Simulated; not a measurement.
# Magnetic state of Sc3FeC4 from several starts

Wanted: the moments of Sc3FeC4 and the energy of each order that was tried.

Method: PBE; plane-wave spin-polarised DFT, collinear, default PAW files, self-consistent single point.

This is a report of a sequence of runs, with most program output left out.

**1. Set-up**

Symmetry: Immm, No. 71, orthorhombic system. Conventional cell: a = 3.369 Å, b = 4.382 Å, c = 12.096 Å, α = 90.00°, β = 90.00°, γ = 90.00°. Sc has 8 C at 2.38 Å nearest. Sc has 6 C at 2.36 Å nearest. Nearest to Fe lie 4 C at 2.11 Å. Nearest to C lie 1 C at 1.45 Å and 1 Fe at 2.11 Å and 5 Sc at 2.36 to 2.38 Å. Farther neighbours are not listed.

**2. Start 1: ferro +**

The first start has every moment pointing the same way.

Input file input.yaml:

```yaml
crystal:
  lattice:
    - [-1.68445, 2.1909, 6.04795]
    - [1.68445, -2.1909, 6.04795]
    - [1.68445, 2.1909, -6.04795]
  atoms:
    - { symbol: Sc, position: [0.5, 0.0, 0.5] }
    - { symbol: Sc, position: [0.81111, 0.81111, 0.0] }
    - { symbol: Sc, position: [0.18889, 0.18889, 0.0] }
    - { symbol: Fe, position: [0.0, 0.5, 0.5], spin: 2.8 }
    - { symbol: C, position: [0.4598, 0.6252, 0.8346] }
    - { symbol: C, position: [0.7906, 0.6252, 0.1654] }
    - { symbol: C, position: [0.5402, 0.3748, 0.1654] }
    - { symbol: C, position: [0.2094, 0.3748, 0.8346] }
magnetization:
  spin_polarized: true
kpoints:
  mp_grid: { grid: [14, 14, 14] }
hamiltonian:
  xc: pbe
scf:
  occupations: { method: fermi_dirac, width: 0.05 }
  lower_state_search: "off"
checkpoint:
  write: ground.run
  compress: false
  write_wavefunctions: false
  write_every: 100000
```

Command:

```bash
dft run input.yaml --threads 4 --pin off --max-ram 8192MiB --backend cpu --events-out ev --progress --plain --runs-dir out
```

It took 71 s on 4 threads of AMD EPYC 7B13 (Zen 3), shared host; peak memory 2.1 GiB.

Site moment by atom:

```tsv
atom	site moment (μB)
Sc1	-0.017
Sc2	-0.015
Sc3	-0.015
Fe4	0.681
C5	0.000
C6	0.000
C7	0.000
C8	0.000
```

The run ends ferromagnetic, with moments up to 0.681 μB.

**3. Run 2 (antiferro q=(0,1/2,0) +−)**

Wavevectors q are in fractions of the reciprocal vectors of the first cell as typed.

Now an order with opposed moments, at the same cutoff and smearing.

This order needs a doubled cell of 16 atoms.

Input file input.yaml:

```yaml
crystal:
  lattice:
    - [-1.68445, 2.1909, 6.04795]
    - [3.3689, -4.3818, 12.0959]
    - [1.68445, 2.1909, -6.04795]
  atoms:
    - { symbol: Sc, position: [0.5, 0.0, 0.5] }
    - { symbol: Sc, position: [0.5, 0.5, 0.5] }
    - { symbol: Sc, position: [0.81111, 0.405555, 0.0] }
    - { symbol: Sc, position: [0.81111, 0.905555, 0.0] }
    - { symbol: Sc, position: [0.18889, 0.094445, 0.0] }
    - { symbol: Sc, position: [0.18889, 0.594445, 0.0] }
    - { symbol: Fe, position: [0.0, 0.25, 0.5], spin: 2.8 }
    - { symbol: Fe, position: [0.0, 0.75, 0.5], spin: -2.8 }
    - { symbol: C, position: [0.4598, 0.3126, 0.8346] }
    - { symbol: C, position: [0.4598, 0.8126, 0.8346] }
    - { symbol: C, position: [0.7906, 0.3126, 0.1654] }
    - { symbol: C, position: [0.7906, 0.8126, 0.1654] }
    - { symbol: C, position: [0.5402, 0.1874, 0.1654] }
    - { symbol: C, position: [0.5402, 0.6874, 0.1654] }
    - { symbol: C, position: [0.2094, 0.1874, 0.8346] }
    - { symbol: C, position: [0.2094, 0.6874, 0.8346] }
magnetization:
  spin_polarized: true
kpoints:
  mp_grid: { grid: [14, 7, 14] }
hamiltonian:
  xc: pbe
scf:
  occupations: { method: fermi_dirac, width: 0.05 }
  lower_state_search: "off"
checkpoint:
  write: ground.run
  compress: false
  write_wavefunctions: false
  write_every: 100000
```

Wall time 2.9 min (4 threads); peak memory 5.2 GiB; 11 min of CPU time.

The site moment vanishes on all atoms.

The run ends non-magnetic by the rule used here (no moment over 0.15 μB; the largest is 0.000), 3.48 meV an atom above the first run in free energy.

**4. Order 3, typed as antiferro q=(0,1/2,1/2) +−**

The density is converged from the given moments; the state reached depends on that start.

This order needs a doubled cell of 16 atoms.

This run holds the same structure in another cell (c 6.649 → 3.369 Å, α 150.7 → 75.3°, β 141.5 → 104.7°).

input.yaml, the sections that differ from step 3:

```yaml
crystal:
  lattice:
    - [-1.68445, 2.1909, 6.04795]
    - [3.3689, -4.3818, 12.0959]
    - [3.3689, 0.0, 0.0]
  atoms:
    - { symbol: Sc, position: [0.5, 0.75, 0.5] }
    - { symbol: Sc, position: [0.5, 0.25, 0.5] }
    - { symbol: Sc, position: [0.81111, 0.405555, 0.0] }
    - { symbol: Sc, position: [0.81111, 0.905555, 0.0] }
    - { symbol: Sc, position: [0.18889, 0.094445, 0.0] }
    - { symbol: Sc, position: [0.18889, 0.594445, 0.0] }
    - { symbol: Fe, position: [0.0, 0.0, 0.5], spin: 2.8 }
    - { symbol: Fe, position: [0.0, 0.5, 0.5], spin: -2.8 }
    - { symbol: C, position: [0.4598, 0.8953, 0.8346] }
    - { symbol: C, position: [0.4598, 0.3953, 0.8346] }
    - { symbol: C, position: [0.7906, 0.2299, 0.1654] }
    - { symbol: C, position: [0.7906, 0.7299, 0.1654] }
    - { symbol: C, position: [0.5402, 0.1047, 0.1654] }
    - { symbol: C, position: [0.5402, 0.6047, 0.1654] }
    - { symbol: C, position: [0.2094, 0.7701, 0.8346] }
    - { symbol: C, position: [0.2094, 0.2701, 0.8346] }
# magnetization, kpoints, hamiltonian, scf, checkpoint: as in step 3
```

Elapsed: 2.2 min, on 4 threads; peak memory 5.3 GiB.

Site moment by atom:

```tsv
atom	site moment (μB)
Sc1	0.000
Sc2	0.000
Sc3	-0.001
Sc4	0.001
Sc5	0.001
Sc6	-0.001
Fe7	0.781
Fe8	-0.781
C9	-0.001
C10	0.001
C11	-0.001
C12	0.001
C13	-0.001
C14	0.001
C15	-0.001
C16	0.001
```

The run ends antiferromagnetic, with moments up to 0.781 μB, 0.619 meV an atom below the first run in free energy.

**5. Order 4, typed as antiferro q=(0,0,1/2) +−**

The cell is doubled to 16 atoms to hold this order.

This run holds the same structure in another cell (b 13.299 → 6.649 Å, c 3.369 → 13.299 Å, α 75.3 → 150.7°, β 104.7 → 141.5°).

Input file input.yaml:

```yaml
crystal:
  lattice:
    - [-1.68445, 2.1909, 6.04795]
    - [1.68445, -2.1909, 6.04795]
    - [3.3689, 4.3818, -12.0959]
  atoms:
    - { symbol: Sc, position: [0.5, 0.0, 0.25] }
    - { symbol: Sc, position: [0.5, 0.0, 0.75] }
    - { symbol: Sc, position: [0.81111, 0.81111, 0.0] }
    - { symbol: Sc, position: [0.81111, 0.81111, 0.5] }
    - { symbol: Sc, position: [0.18889, 0.18889, 0.0] }
    - { symbol: Sc, position: [0.18889, 0.18889, 0.5] }
    - { symbol: Fe, position: [0.0, 0.5, 0.25], spin: 2.8 }
    - { symbol: Fe, position: [0.0, 0.5, 0.75], spin: -2.8 }
    - { symbol: C, position: [0.4598, 0.6252, 0.4173] }
    - { symbol: C, position: [0.4598, 0.6252, 0.9173] }
    - { symbol: C, position: [0.7906, 0.6252, 0.0827] }
    - { symbol: C, position: [0.7906, 0.6252, 0.5827] }
    - { symbol: C, position: [0.5402, 0.3748, 0.0827] }
    - { symbol: C, position: [0.5402, 0.3748, 0.5827] }
    - { symbol: C, position: [0.2094, 0.3748, 0.4173] }
    - { symbol: C, position: [0.2094, 0.3748, 0.9173] }
magnetization:
  spin_polarized: true
kpoints:
  mp_grid: { grid: [14, 14, 7] }
hamiltonian:
  xc: pbe
scf:
  occupations: { method: fermi_dirac, width: 0.05 }
  lower_state_search: "off"
checkpoint:
  write: ground.run
  compress: false
  write_wavefunctions: false
  write_every: 100000
```

Wall time 2.8 min (4 threads); peak memory 5.2 GiB.

The run ends non-magnetic by the rule used here (no moment over 0.15 μB; the largest is 0.000), 3.49 meV an atom above the first run in free energy.

**6. Energies of the orders**

Lowest of the starts tried; no proof of the ground state; «order kept» is no where a typed moment turned over or fell under 0.15 μB. Ranking, by row:

```tsv
typed order	final state	order kept	energy over the lowest (meV an atom)	energy (meV a magnetic atom)	largest moment (μB)	net moment (μB a cell)	atoms
antiferro q=(0,1/2,1/2) +-	antiferromagnetic	yes	0	0	0.781	0	16
ferro +	ferromagnetic	yes	0.619	4.951	0.681	0.618	8
antiferro q=(0,1/2,0) +-	non-magnetic	no	4.1	32.8	0	0	16
antiferro q=(0,0,1/2) +-	non-magnetic	no	4.105	32.84	0	0	16
```

**7. Results**

```yaml
lowest_state_found: antiferromagnetic (typed antiferro q=(0,1/2,1/2) +−)
largest_site_moment_in_that_state: 0.781 μB
net_moment_a_cell_in_that_state: 0 μB
next_state: ferromagnetic, 4.95 meV a magnetic atom higher
```

**Reading.** Of the runs that finished, the antiferromagnetic state from the start «antiferro q=(0,1/2,1/2) +−» lies lowest, with moments up to 0.781 μB, 5.0 meV a magnetic atom below the next, a ferromagnetic state. 2 of 4 starts lost or turned typed moments, so their energies belong to the state reached, not the one typed.

To bear in mind: Only free energies at a smearing of 0.05 eV are compared; with states at the Fermi level the differences shift at zero width. Only 3 distinct collinear end states were compared; further patterns, canted and longer-period orders are not in the ranking. The cell is a database entry; whether it is the phase that this substance takes at low temperature was not checked, so the results belong to this structure alone. The program's own search for lower states was off in the run that this rests on.

[Logs and program files are shortened in this print: banners, set-up blocks, solver, clock and traceback lines can be left out without a mark of their own.]

[Logs are printed without paths, hosts, clocks, repeated set-up lines and the standing remarks that a program may print on its own settings, such as how far it seeks lower states.]

[Hosts, paths, dates, database ids (printed as entryN), source tags and the programs' standing remarks are cut or masked in the printed files.]

[Where a cell is said to come from a database of computed structures, the database is the Materials Project.]
